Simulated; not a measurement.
```xyz
2
Lattice="0.000 2.722 2.722 2.722 0.000 2.722 2.722 2.722 0.000" Properties=species:S:1:pos:R:3 pbc="T T T" subject="GaP (F-43m) at temperature and pressure" method="DFT RPBE, scalar-relativistic, plane waves, PAW" program="unnamed code" settings_of_one_run="cutoff 487.2 eV, 8×8×8 k-mesh, fixed occupations, highest temperature 800 K, 4×4×4 q-mesh" cost="8 runs, 7.7 min in all on 4 threads of Intel Xeon 6975P-C (Granite Rapids), shared host (the runs of this entry)" notes="The program’s warnings: phonon interpolation lacks quadrupole term and thermal expansion settings." settings_of_these_figures="RPBE, 487.2 eV, k 8×8×8, q 4×4×4, 5 GPa" volume_expansion_coefficient_at_298_k="12.96 1e-6/K" c_p_at_298_k="21.76 J/mol-atom/K" entropy_at_298_k="26.15 J/mol-atom/K" isothermal_bulk_modulus_at_298_k="89.97 GPa" grueneisen_parameter_at_298_k="0.6559" volume_at_298_k="20.28 Å³/atom" principal_linear_expansion_coefficients_at_298_k="4.319, 4.319, 4.319 1e-6/K"
Ga    0.000    0.000    0.000
P     1.361    1.361    1.361
```

[Logs are printed without paths, hosts, clocks, repeated set-up lines and the standing remarks that a program may print on its own settings, such as how far it seeks lower states.]

[Hosts, paths, dates, database ids (printed as entryN), source tags and the programs' standing remarks are cut or masked in the printed files.]

[A step with changed settings may run another functional than the one named; its input shows which.]
